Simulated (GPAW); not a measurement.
The K K edge of atom 2 in KBiO3 (Pm-3m), with 12 O at 3.03 Å (cuboctahedral, site symmetry m-3m), was computed in 3 ways: excited-electron core hole (neutral cell), half core hole and no core hole. Program and functional: GPAW, LDA, without spin-orbit coupling, Gaussian full width 0.9 eV up to 4 eV, rising linearly to 3.5 eV at 25 eV; cells of 5 and 10 atoms (the run without a hole in the smaller).

Each run is counted from its own lowest empty level or Fermi level and scaled to a mean of 1 over its first 20 eV.

```tsv
E (eV)	run 1	run 2	run 3
-2.0	0.00	0.00	0.00
-1.5	0.00	0.00	0.00
-1.0	0.00	0.00	0.00
-0.5	0.00	0.00	0.00
0.0	0.00	0.00	0.00
0.5	0.00	0.00	0.00
1.0	0.00	0.00	0.00
1.5	0.00	0.00	0.00
2.0	0.00	0.00	0.00
2.5	0.00	0.00	0.00
3.0	0.00	0.01	0.00
3.5	0.00	0.08	0.00
4.0	0.00	0.25	0.00
4.5	0.00	0.33	0.00
5.0	0.01	0.43	0.01
5.5	0.04	0.71	0.06
6.0	0.12	1.11	0.19
6.5	0.24	1.51	0.38
7.0	0.36	1.62	0.59
7.5	0.49	1.70	0.79
8.0	0.63	2.23	0.89
8.5	0.74	3.12	0.91
9.0	0.80	3.76	1.01
9.5	0.85	3.70	1.31
10.0	0.95	3.20	1.82
10.5	1.26	2.68	2.56
11.0	1.85	2.13	3.34
11.5	2.66	1.51	3.82
12.0	3.47	0.95	3.89
12.5	4.07	0.55	3.63
13.0	4.20	0.34	3.05
13.5	3.69	0.28	2.20
14.0	2.71	0.31	1.38
14.5	1.70	0.38	0.82
15.0	1.03	0.45	0.56
15.5	0.73	0.52	0.51
16.0	0.69	0.59	0.56
16.5	0.77	0.66	0.63
17.0	0.87	0.72	0.70
17.5	0.93	0.76	0.73
18.0	0.95	0.77	0.75
18.5	0.93	0.75	0.77
19.0	0.89	0.71	0.80
19.5	0.85	0.69	0.81
20.0	0.82	0.73	0.80
20.5	0.79	0.83	0.78
21.0	0.76	1.01	0.75
21.5	0.74	1.23	0.74
22.0	0.74	1.43	0.79
22.5	0.79	1.56	0.90
23.0	0.89	1.59	1.07
23.5	1.03	1.50	1.26
24.0	1.20	1.36	1.45
24.5	1.35	1.22	1.57
25.0	1.45	1.12	1.61
25.5	1.50	1.11	1.57
26.0	1.48	1.16	1.48
26.5	1.44	1.26	1.39
27.0	1.40	1.35	1.33
27.5	1.38	1.42	1.32
28.0	1.38	1.44	1.35
28.5	1.41	1.42	1.41
29.0	1.44	1.37	1.46
29.5	1.47	1.34	1.49
30.0	1.48	1.33	1.50
30.5	1.47	1.35	1.48
31.0	1.45	1.39	1.45
31.5	1.43	1.43	1.43
32.0	1.42	1.46	1.44
```

Which run is which?

Run 1: no core hole (area from −2 to 6 eV 0.1, main maxima 12.9 eV (4.22), 17.9 eV (0.95) and 25.6 eV (1.50)). Run 2: excited-electron core hole (neutral cell) (area from −2 to 6 eV 1.2, main maxima 9.2 eV (3.82), 17.9 eV (0.77), 22.8 eV (1.59) and 28.0 eV (1.44)). Run 3: half core hole (area from −2 to 6 eV 0.1, main maxima 11.8 eV (3.91) and 25.0 eV (1.61)). With each curve scaled to its own mean, the area from −2 to 6 eV with the hole is 1.2 against 0.1, and the centre of weight from −1 to 20 eV moves by -2.6 eV: the hole pulls the absorber's empty states down.

Wall times in the study that this comes from, which may hold more runs than are used here (GPAW, LDA, KBiO3, cutoff 500 eV), all on 2 MPI ranks of Arm Neoverse V2, shared host:

| run | atoms | k-mesh | spectrum's k-mesh | empty bands | core hole | wall time |
| --- | --- | --- | --- | --- | --- | --- |
| SCF | 5 | 6×6×6 | – | – | – | 11 s |
| core-level spectrum | 5 | 8×8×8 | 7×7×7 | 50 | – | 37 s |
| core-level spectrum | 10 | 5×5×5 | 7×7×7 | 96 | XCH | 2.3 min |
| core-level spectrum | 10 | 5×5×5 | 7×7×7 | 96 | HCH | 2.3 min |

[Banner, clock and machine lines of the logs are left out without a mark of their own.]

[Logs are printed without paths, hosts, clocks, repeated set-up lines and the standing remarks that a program may print on its own settings, such as how far it seeks lower states.]

[Hosts, paths, dates, database ids (printed as entryN), source tags and the programs' standing remarks are cut or masked in the printed files.]

[Lists of maxima count a maximum above −3 eV only where it reaches 4 % of the highest in the window and stands out from its surroundings by 2 % of it (1.5 % where it reaches 55 %); shoulders and weaker maxima are passed over, and of the rest the first, up to two pre-edge ones and the few strongest are named.]
